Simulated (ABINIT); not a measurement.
# Quasiparticle gap of KBr (Pm-3m) in ABINIT, part 2 of 3

How does a plane-wave GW calculation on KBr (Pm-3m) run from the first input to the gap?

ABINIT 10.8.3; LDA and many-body steps on it, plane waves. Known limits of the many-body steps: not at the basis limit; no spin-orbit coupling; coarse k mesh.

So far. Step 2 (Ground state): The gap is indirect, with the least direct gap 0.27 eV higher.

### Step 3. Bands along the symmetry lines

Level of this step: DFT, LDA, plane waves, norm-conserving pseudopotentials (ABINIT).

The cheap functional maps the bands first; the places of the edges decide which points the dearer methods must see.

run.abi reads:

```
acell 3*1.0 Angstrom
rprim 
  4.043499000000 0.000000000000 0.000000000000
  0.000000000000 4.043499000000 0.000000000000
  0.000000000000 0.000000000000 4.043499000000
ntypat 2
znucl 19 35
natom 2
typat 1 2
xred 
  0.000000000000 0.000000000000 0.000000000000
  0.500000000000 0.500000000000 0.500000000000
pp_dirpath "pseudos"
pseudos "K.upf, Br.upf"
ecut 32
iscf -2
irdden 1
kptopt 0
nkpt 50
kpt 
  0.00000000 0.00000000 0.00000000
  0.00000000 0.06250000 0.00000000
  0.00000000 0.12500000 0.00000000
  0.00000000 0.18750000 0.00000000
  0.00000000 0.25000000 0.00000000
  0.00000000 0.31250000 0.00000000
  0.00000000 0.37500000 0.00000000
  0.00000000 0.43750000 0.00000000
  0.00000000 0.50000000 0.00000000
  0.06250000 0.50000000 0.00000000
  0.12500000 0.50000000 0.00000000
  0.18750000 0.50000000 0.00000000
  0.25000000 0.50000000 0.00000000
  0.31250000 0.50000000 0.00000000
  0.37500000 0.50000000 0.00000000
  0.43750000 0.50000000 0.00000000
  0.50000000 0.50000000 0.00000000
  0.43750000 0.43750000 0.00000000
  0.37500000 0.37500000 0.00000000
  0.31250000 0.31250000 0.00000000
  0.25000000 0.25000000 0.00000000
  0.18750000 0.18750000 0.00000000
  0.12500000 0.12500000 0.00000000
  0.06250000 0.06250000 0.00000000
  0.00000000 0.00000000 0.00000000
  0.06250000 0.06250000 0.06250000
  0.12500000 0.12500000 0.12500000
  0.18750000 0.18750000 0.18750000
  0.25000000 0.25000000 0.25000000
  0.31250000 0.31250000 0.31250000
  0.37500000 0.37500000 0.37500000
  0.43750000 0.43750000 0.43750000
  0.50000000 0.50000000 0.50000000
  0.43750000 0.50000000 0.43750000
  0.37500000 0.50000000 0.37500000
  0.31250000 0.50000000 0.31250000
  0.25000000 0.50000000 0.25000000
  0.18750000 0.50000000 0.18750000
  0.12500000 0.50000000 0.12500000
  0.06250000 0.50000000 0.06250000
  0.00000000 0.50000000 0.00000000
  0.50000000 0.50000000 0.50000000
  0.50000000 0.50000000 0.43750000
  0.50000000 0.50000000 0.37500000
  0.50000000 0.50000000 0.31250000
  0.50000000 0.50000000 0.25000000
  0.50000000 0.50000000 0.18750000
  0.50000000 0.50000000 0.12500000
  0.50000000 0.50000000 0.06250000
  0.50000000 0.50000000 0.00000000
istwfk *1
nband 15
nbdbuf 2
tolwfr 1e-08
nstep 40
prtwf 0
prtvol 0
indata_prefix "in"
outdata_prefix "out"
tmpdata_prefix "tmp"
```

Launch:

```console
$ OMP_NUM_THREADS=1 mpirun -n 4 abinit run.abi > log
```

Numbers of over 12 decimals in the logs are rounded to 6 here.

The program printed:

```text
.Version 10.8.3 of ABINIT. v10.8.2 released Aug 2026.

 Symmetries : space group Pm -3 m (#221); Bravais cP (primitive cubic)
[... echo of the input left out ...]
== DATASET  1 ==================================================================
-   mpi_nproc: 4, omp_nthreads: 1 (-1 if OMP is not activated)

--- !DatasetInfo
iteration_state: {dtset: 1, }
dimensions: {natom: 2, nkpt: 50, mband: 15, nsppol: 1, nspinor: 1, nspden: 1, mpw: 3900, }
cutoff_energies: {ecut:  32.0, pawecutdg:  -1.0, }
electrons: {nelect:   1.60000000E+01, charge:   0.00000000E+00, occopt:   1.00000000E+00, tsmear:   1.00000000E-02, }

 Real(R)+Recip(G) space primitive vectors, cartesian coordinates (Bohr,Bohr^-1):
 R(1)=  7.6411057  0.0000000  0.0000000  G(1)=  0.1308711  0.0000000  0.0000000
 R(2)=  0.0000000  7.6411057  0.0000000  G(2)=  0.0000000  0.1308711  0.0000000
 R(3)=  0.0000000  0.0000000  7.6411057  G(3)=  0.0000000  0.0000000  0.1308711
 Unit cell volume ucvol=  4.4613739E+02 bohr^3
 Angles (23,13,12)=  9.00000000E+01  9.00000000E+01  9.00000000E+01 degrees

 getcut: wavevector=  0.0000  0.0000  0.0000  ngfft=  40  40  40
         ecut(hartree)=     32.000   => boxcut(ratio)=   2.05572

--- Pseudopotential description ------------------------------------------------
- K Generated using ONCVPSP code by D. R. Hamann
- 19.00000   9.00000  180309                  znucl, zion, pspdat
12 -1012 2 -1 2170                            pspcod,pspxc,lmax,lloc,mmax
     nproj     2     2     2
  pspatm : epsatm=    8.21740868
         --- l  ekb(1:nproj) -->
             0   10.940065    0.829722
             1    4.437415    0.568178
             2   -3.386874   -1.066382
 pspatm: atomic psp has been read  and splines computed

- Br Generated using ONCVPSP code by D. R. Hamann
- 35.00000   7.00000  180309                  znucl, zion, pspdat
12 -1012 2 -1 1084                            pspcod,pspxc,lmax,lloc,mmax
     nproj     2     2     2
  pspatm : epsatm=   10.24179696
         --- l  ekb(1:nproj) -->
[...]
pspatm: atomic psp has been read  and splines computed

--------------------------------------------------------------------------------

================================================================================
 prteigrs : about to open file out_EIG
 Non-SCF case, kpt    1 (  0.00000  0.00000  0.00000), residuals and eigenvalues=
  5.40E-09  8.34E-09  1.90E-09  2.81E-09  6.07E-09  2.79E-09  4.18E-09  8.68E-09
  6.27E-09  2.71E-09  7.16E-09  6.80E-09  9.85E-09  1.15E-06  4.07E-07
 -1.0065E+00 -4.3803E-01 -4.0435E-01 -4.0435E-01 -4.0435E-01  2.4475E-02
  2.4475E-02  2.4475E-02  1.6197E-01  2.3988E-01  2.3988E-01  3.8272E-01
[...]
Non-SCF case, kpt    2 (  0.00000  0.06250  0.00000), residuals and eigenvalues=
  9.87E-09  6.56E-09  4.15E-09  5.93E-09  2.68E-09  6.95E-09  2.12E-09  4.55E-09
[...]
7.88E-09  6.59E-09  2.82E-09  7.71E-09  4.22E-09  6.45E-09  1.57E-09  3.35E-09
  6.81E-09  4.18E-09  9.61E-09  5.08E-09  6.93E-09  8.00E-09  6.26E-06
[...]
Non-SCF case, kpt   49 (  0.50000  0.50000  0.06250), residuals and eigenvalues=
[...]
Non-SCF case, kpt   50 (  0.50000  0.50000  0.00000), residuals and eigenvalues=
[...]
-1.0057E+00 -4.2910E-01 -4.0995E-01 -4.0995E-01 -4.0300E-01 -1.7839E-02
 -1.7839E-02  3.4326E-02  2.1484E-01  2.6362E-01  3.2307E-01  3.2307E-01
[...]
--- !ResultsGS
iteration_state: {dtset: 1, }
comment   : Summary of ground state results
lattice_vectors:
- [  7.6411057,   0.0000000,   0.0000000, ]
- [  0.0000000,   7.6411057,   0.0000000, ]
- [  0.0000000,   0.0000000,   7.6411057, ]
lattice_lengths: [   7.64111,    7.64111,    7.64111, ]
lattice_angles: [ 90.000,  90.000,  90.000, ] # degrees, (23, 13, 12)
lattice_volume:   4.4613739E+02
convergence: {deltae:  0.000E+00, res2:  0.000E+00, residm:  9.989E-09, diffor:  0.000E+00, }
etotal    :  -4.58274538E+01
entropy   :   0.00000000E+00
fermie    :   3.43260101E-02
cartesian_stress_tensor: null
pressure_GPa: null
xred      :
- [  0.0000E+00,   0.0000E+00,   0.0000E+00,  K]
- [  5.0000E-01,   5.0000E-01,   5.0000E-01, Br]
cartesian_forces: null
force_length_stats: {min: null, max: null, mean: null, }

 Integrated electronic density in atomic spheres:
 ------------------------------------------------
 Atom  Sphere_radius  Integrated_density
[...]
================================================================================

 ----iterations are completed or convergence reached----

 Mean square residual over all n,k,spin=   61.713E-10; max=  99.886E-10
 reduced coordinates (array xred) for    2 atoms
       0.000000000000      0.000000000000      0.000000000000
       0.500000000000      0.500000000000      0.500000000000

 cartesian coordinates (angstrom) at end:
    1      0.000000     0.000000     0.000000
    2      2.021749     2.021749     2.021749
 length scales=  1.889726125908  1.889726125908  1.889726125908 bohr
              =  1.000000000000  1.000000000000  1.000000000000 angstroms
 prteigrs : about to open file out_EIG
 Eigenvalues (hartree) for nkpt=  50  k points:
 kpt#   1, nband= 15, wtk=  1.00000, kpt=  0.0000  0.0000  0.0000 (reduced coord)
[...]
kpt#   2, nband= 15, wtk=  1.00000, kpt=  0.0000  0.0625  0.0000 (reduced coord)
[...]
kpt#   3, nband= 15, wtk=  1.00000, kpt=  0.0000  0.1250  0.0000 (reduced coord)
[...]
kpt#  49, nband= 15, wtk=  1.00000, kpt=  0.5000  0.5000  0.0625 (reduced coord)
  -1.00566   -0.42893   -0.40990   -0.40990   -0.40322   -0.01789   -0.01789    0.03162
   0.21699    0.26821    0.32168    0.32168    0.39708    0.39708    0.42833
 kpt#  50, nband= 15, wtk=  1.00000, kpt=  0.5000  0.5000  0.0000 (reduced coord)
  -1.00568   -0.42910   -0.40995   -0.40995   -0.40300   -0.01784   -0.01784    0.03433
   0.21484    0.26362    0.32307    0.32307    0.39809    0.39810    0.43185

== END DATASET(S) ==============================================================
================================================================================

 -outvars: echo values of variables after computation  --------
            nband          15
             nkpt          50
          spgroup         221
 [... the other variables as echoed above ...]

 Calculation completed.
```

The job ended after 17 s (4 MPI ranks of Arm Neoverse V1, shared host; peak memory 0.29 GiB).

Numbers from this step:

```yaml
gap: 3.473 eV
k_of_the_valence_top: 0.5, 0.5, 0
k_of_the_conduction_bottom: 0, 0, 0
least_direct_gap: 3.741 eV
```

The gap is 3.473 eV, as in the run before at this level.

The electronic bands at the labelled points (eV, zero at the top of the highest filled band; v1 is the highest filled band, c1 the lowest empty one):

```csv
point,v4,v3,v2,v1,c1,c2,c3,c4
Γ,-11.94,-0.27,-0.27,-0.27,3.47,5.59,5.59,9.48
halfway,-11.87,-1.29,-0.26,-0.26,4.70,6.06,6.70,9.34
X,-11.79,-2.02,-0.24,-0.24,6.14,6.90,7.35,8.72
halfway,-11.91,-1.74,-0.90,-0.13,5.87,6.38,8.00,8.49
M,-11.90,-1.42,-1.42,0.00,4.91,6.24,7.86,7.86
halfway,-11.85,-1.25,-0.94,-0.19,5.44,6.33,7.40,8.55
Γ,-11.94,-0.27,-0.27,-0.27,3.47,5.59,5.59,9.48
halfway,-11.87,-1.09,-0.93,-0.93,6.31,7.14,7.14,7.80
R,-12.05,-1.46,-1.46,-1.46,7.11,7.11,7.11,9.17
halfway,-11.97,-1.59,-0.92,-0.81,6.29,6.88,7.35,8.17
X,-11.79,-2.02,-0.24,-0.24,6.14,6.90,7.35,8.72
jump to R,-12.05,-1.46,-1.46,-1.46,7.11,7.11,7.11,9.17
halfway,-11.98,-1.44,-1.44,-0.82,5.78,7.43,7.43,7.77
M,-11.90,-1.42,-1.42,0.00,4.91,6.24,7.86,7.86
```

The electronic bands as a text plot (rows in eV, shown from -8.0 to 8.5 only):

```
    8.1 |           ++++++++            ++ ++     +++       +   +
    7.4 |     ++++++        ++          +++++++++++++   ++++++++
    6.8 |   +++++++           +       ++  ++++  ++++++++++++   +
    6.1 | ++++ +++++++++++++++++++ +++  ++        +++   ++  ++  +
    5.4 |++  ++      +  ++++++  +++   ++                      ++
    4.7 |   +         ++      +      +                          +
    4.0 | ++                   +++ ++
    3.3 |+                        +
    2.6 |
    2.0 |
    1.3 |
    0.6 |
   -0.1 |****************************                 ****     **
   -0.8 | **      ***       ****     ******       ******    ***
   -1.5 |   **      **********            ************    *******
   -2.2 |     ******                                  ****
   -2.9 |
   -3.5 |
   -4.2 |
   -4.9 |
   -5.6 |
   -6.3 |
   -7.0 |
   -7.7 |
         Γ      X      M          Γ            R        X|R     M
```

### Step 4. Empty states on the mesh, 2×2×2 mesh, 39 bands

The sums over transitions need many empty states on a uniform mesh; this step solves for them.

run.abi reads:

```
acell 3*1.0 Angstrom
rprim 
  4.043499000000 0.000000000000 0.000000000000
  0.000000000000 4.043499000000 0.000000000000
  0.000000000000 0.000000000000 4.043499000000
ntypat 2
znucl 19 35
natom 2
typat 1 2
xred 
  0.000000000000 0.000000000000 0.000000000000
  0.500000000000 0.500000000000 0.500000000000
pp_dirpath "pseudos"
pseudos "K.upf, Br.upf"
ecut 32
ngkpt 2 2 2
nshiftk 1
shiftk 0 0 0
kptopt 1
chksymbreak 0
iscf -2
irdden 1
istwfk *1
nband 39
nbdbuf 4
tolwfr 1e-09
nstep 60
prtvol 0
indata_prefix "in"
outdata_prefix "out"
tmpdata_prefix "tmp"
```

The program printed:

```text
.Version 10.8.3 of ABINIT. v10.8.2 released Aug 2026.

 Symmetries : space group Pm -3 m (#221); Bravais cP (primitive cubic)
[... echo of the input left out ...]
== DATASET  1 ==================================================================
-   mpi_nproc: 4, omp_nthreads: 1 (-1 if OMP is not activated)

--- !DatasetInfo
iteration_state: {dtset: 1, }
dimensions: {natom: 2, nkpt: 4, mband: 39, nsppol: 1, nspinor: 1, nspden: 1, mpw: 3900, }
cutoff_energies: {ecut:  32.0, pawecutdg:  -1.0, }
electrons: {nelect:   1.60000000E+01, charge:   0.00000000E+00, occopt:   1.00000000E+00, tsmear:   1.00000000E-02, }

 Real(R)+Recip(G) space primitive vectors, cartesian coordinates (Bohr,Bohr^-1):
 R(1)=  7.6411057  0.0000000  0.0000000  G(1)=  0.1308711  0.0000000  0.0000000
 R(2)=  0.0000000  7.6411057  0.0000000  G(2)=  0.0000000  0.1308711  0.0000000
 R(3)=  0.0000000  0.0000000  7.6411057  G(3)=  0.0000000  0.0000000  0.1308711
 Unit cell volume ucvol=  4.4613739E+02 bohr^3
 Angles (23,13,12)=  9.00000000E+01  9.00000000E+01  9.00000000E+01 degrees

 getcut: wavevector=  0.0000  0.0000  0.0000  ngfft=  40  40  40
         ecut(hartree)=     32.000   => boxcut(ratio)=   2.05572

--- Pseudopotential description ------------------------------------------------
- K Generated using ONCVPSP code by D. R. Hamann
- 19.00000   9.00000  180309                  znucl, zion, pspdat
12 -1012 2 -1 2170                            pspcod,pspxc,lmax,lloc,mmax
     nproj     2     2     2
  pspatm : epsatm=    8.21740868
         --- l  ekb(1:nproj) -->
             0   10.940065    0.829722
             1    4.437415    0.568178
             2   -3.386874   -1.066382
 pspatm: atomic psp has been read  and splines computed

- Br Generated using ONCVPSP code by D. R. Hamann
- 35.00000   7.00000  180309                  znucl, zion, pspdat
12 -1012 2 -1 1084                            pspcod,pspxc,lmax,lloc,mmax
     nproj     2     2     2
  pspatm : epsatm=   10.24179696
         --- l  ekb(1:nproj) -->
[...]
pspatm: atomic psp has been read  and splines computed

--------------------------------------------------------------------------------

================================================================================
 prteigrs : about to open file out_EIG
 Non-SCF case, kpt    1 (  0.00000  0.00000  0.00000), residuals and eigenvalues=
  7.40E-10  6.29E-10  6.39E-11  4.15E-10  8.98E-10  5.63E-11  5.46E-10  9.83E-10
  7.12E-10  6.03E-11  4.96E-10  1.87E-10  2.93E-10  6.25E-10  5.65E-10  9.53E-10
  1.94E-10  5.57E-10  9.72E-10  2.17E-10  3.66E-10  6.36E-10  1.10E-10  3.89E-10
[...]
3.20E-10  8.91E-10  5.28E-10  3.89E-10  6.89E-10  6.94E-10  3.33E-06
 -1.0065E+00 -4.3803E-01 -4.0435E-01 -4.0435E-01 -4.0435E-01  2.4475E-02
  2.4475E-02  2.4475E-02  1.6197E-01  2.3988E-01  2.3988E-01  3.8272E-01
  3.8272E-01  3.8272E-01  4.8103E-01  4.8103E-01  5.4582E-01  5.4582E-01
  5.4582E-01  6.2457E-01  6.2457E-01  6.2457E-01  6.3596E-01  6.3596E-01
  6.3596E-01  7.6634E-01  8.0134E-01  8.0134E-01  8.7976E-01  9.9411E-01
  9.9411E-01  9.9411E-01  1.1057E+00  1.1057E+00  1.1057E+00  1.1175E+00
[...]
prteigrs : prtvol=0 or 1, do not print more k-points.

--- !ResultsGS
iteration_state: {dtset: 1, }
comment   : Summary of ground state results
lattice_vectors:
- [  7.6411057,   0.0000000,   0.0000000, ]
- [  0.0000000,   7.6411057,   0.0000000, ]
- [  0.0000000,   0.0000000,   7.6411057, ]
lattice_lengths: [   7.64111,    7.64111,    7.64111, ]
lattice_angles: [ 90.000,  90.000,  90.000, ] # degrees, (23, 13, 12)
lattice_volume:   4.4613739E+02
convergence: {deltae:  0.000E+00, res2:  0.000E+00, residm:  9.968E-10, diffor:  0.000E+00, }
etotal    :  -4.58274538E+01
entropy   :   0.00000000E+00
fermie    :   3.43260101E-02
cartesian_stress_tensor: null
pressure_GPa: null
xred      :
- [  0.0000E+00,   0.0000E+00,   0.0000E+00,  K]
- [  5.0000E-01,   5.0000E-01,   5.0000E-01, Br]
cartesian_forces: null
force_length_stats: {min: null, max: null, mean: null, }

 Integrated electronic density in atomic spheres:
 ------------------------------------------------
 Atom  Sphere_radius  Integrated_density
[...]
================================================================================

 ----iterations are completed or convergence reached----

 Mean square residual over all n,k,spin=   49.875E-11; max=  99.685E-11
 reduced coordinates (array xred) for    2 atoms
       0.000000000000      0.000000000000      0.000000000000
       0.500000000000      0.500000000000      0.500000000000

 cartesian coordinates (angstrom) at end:
    1      0.000000     0.000000     0.000000
    2      2.021749     2.021749     2.021749
 length scales=  1.889726125908  1.889726125908  1.889726125908 bohr
              =  1.000000000000  1.000000000000  1.000000000000 angstroms
 prteigrs : about to open file out_EIG
 Eigenvalues (hartree) for nkpt=   4  k points:
 kpt#   1, nband= 39, wtk=  0.12500, kpt=  0.0000  0.0000  0.0000 (reduced coord)
[...]
0.54582    0.54582    0.54582    0.62457    0.62457    0.62457    0.63596    0.63596
   0.63596    0.76634    0.80134    0.80134    0.87976    0.99411    0.99411    0.99411
   1.10569    1.10569    1.10569    1.11747    1.11747    1.19457    1.19498
 prteigrs : prtvol=0 or 1, do not print more k-points.

== END DATASET(S) ==============================================================
================================================================================

 -outvars: echo values of variables after computation  --------
            nband          39
             nkpt           4
          spgroup         221
 [... the other variables as echoed above ...]

 Calculation completed.
```

The job ended after 5.2 s (4 MPI ranks; peak memory 0.25 GiB; 20 s of CPU time).

This step gave:

```yaml
gap: 3.473 eV
k_of_the_valence_top: 0.5, 0.5, 0
k_of_the_conduction_bottom: 0, 0, 0
least_direct_gap: 3.741 eV
k_points_computed: 4
lowest_point_of_the_top_converged_band_above_the_valence_top: 25.32 eV
```

On this mesh the gap is 3.473 eV.

### Step 5. Screening, 2×2×2 mesh, 35 bands, screening to 87.1 eV

The RPA dielectric matrix is built and inverted for each q.

This step: RPA screening on LDA, plane waves, norm-conserving pseudopotentials.

run.abi, as its differences from that of step 4:

```diff
@@ -20,10 +20,11 @@
 chksymbreak 0
-iscf -2
-irdden 1
 istwfk *1
-nband 39
-nbdbuf 4
-tolwfr 1e-09
-nstep 60
-prtvol 0
+occopt 1
+irdwfk 1
+optdriver 3
+nband 35
+ecuteps 3.2
+inclvkb 2
+awtr 1
+symchi 1
 indata_prefix "in"
```

The program printed:

```text
.Version 10.8.3 of ABINIT. v10.8.2 released Aug 2026.

 Symmetries : space group Pm -3 m (#221); Bravais cP (primitive cubic)
[... echo of the input left out ...]
== DATASET  1 ==================================================================
-   mpi_nproc: 4, omp_nthreads: 1 (-1 if OMP is not activated)

--- !DatasetInfo
iteration_state: {dtset: 1, }
dimensions: {natom: 2, nkpt: 4, mband: 35, nsppol: 1, nspinor: 1, nspden: 1, mpw: 3900, }
cutoff_energies: {ecut:  32.0, pawecutdg:  -1.0, }
electrons: {nelect:   1.60000000E+01, charge:   0.00000000E+00, occopt:   1.00000000E+00, tsmear:   1.00000000E-02, }

 SCREENING: Calculation of the susceptibility and dielectric matrices

 Based on a program developped by R.W. Godby, V. Olevano, G. Onida, and L. Reining.
 Incorporated in ABINIT by V. Olevano, G.-M. Rignanese, and M. Torrent.
.Using double precision arithmetic ; gwpc =  8

[... cell and pseudopotentials left out ...]
--------------------------------------------------------------------------------

 ==== K-mesh for the wavefunctions ====
 Number of points in the irreducible wedge :     4
[... list of points left out ...]
 Together with 48 symmetry operations and time-reversal symmetry
 yields     8 points in the full Brillouin Zone.

 ==== Q-mesh for the screening function ====
 Number of points in the irreducible wedge :     4
[... list of points left out ...]
 Together with 48 symmetry operations and time-reversal symmetry
 yields     8 points in the full Brillouin Zone.

 setmesh: FFT mesh size selected  =    25x   25x   25
          total number of points  =        15625

 vcoul_init : cutoff-mode = AUXILIARY_FUNCTION
 q-points for optical limit:   1
     1)      0.000010    0.000020    0.000030

- screening: taking advantage of time-reversal symmetry
- Maximum band index for partially occupied states nbvw = 8
- Remaining bands to be divided among processors   nbcw = 27
- Number of bands treated by each node ~6

 Number of electrons calculated from density =   16.0000; Expected =   16.0000
 average of density, n =  0.035863
 r_s =    1.8811
 omega_plasma =   18.2676 [eV]

 calculating chi0 at frequencies [eV] :
  1    0.000000E+00    0.000000E+00
  2    0.000000E+00    1.826759E+01

--------------------------------------------------------------------------------
  q-point number  1        q = ( 0.000000, 0.000000, 0.000000) [r.l.u.]
--------------------------------------------------------------------------------
[... chi0 elements left out ...]
 For q-point:  0.000010 0.000020 0.000030
  dielectric constant =   3.7604
  dielectric constant without local fields =   4.4117

  Average fulfillment of the sum rule on Im[epsilon] for q-point    1 :     47.87  [%]
[... wings left out ...]
  q-point number  2        q = ( 0.500000, 0.000000, 0.000000) [r.l.u.]
--------------------------------------------------------------------------------
[... chi0 elements left out ...]
  Average fulfillment of the sum rule on Im[epsilon] for q-point    2 :     63.18  [%]

 [... 2 further q-points ...]
```

Wall time 2.8 s (4 MPI ranks); peak memory 0.1 GiB.

This step gave:

```yaml
eps_infinity_with_local_fields_on_this_mesh_along_the_program_s_q_direction: 3.760
the_same_without_local_fields: 4.412
plasma_frequency: 18.27 eV
plane_waves_in_the_screening_matrix: 123
```

Local fields lower ε∞ by 15 %. On a Γ-centred mesh this coarse the value itself is usually too large, while a short band sum pulls it down.

(Continued in part 3 of 3.)

[Paths, hosts, dates, memory and timing lines, banners, echoed tables and standing remarks are left out of the program output.]

[Logs are printed without paths, hosts, clocks, repeated set-up lines and the standing remarks that a program may print on its own settings, such as how far it seeks lower states.]

[Runs of the session that timed out or met a known fault of the program may be left out.]

[Hosts, paths, dates, database ids (printed as entryN), source tags and the programs' standing remarks are cut or masked in the printed files.]

[G0W0 gaps are taken among the corrected bands and points alone; a level outside them can change the order at an edge.]

[Where the unnamed code stands beside ABINIT at settings called matched, ABINIT's density can come from a denser mesh and the files from another edition; pairs whose starting gaps differed by over 0.03 eV were left out, so agreement reads better than it is.]
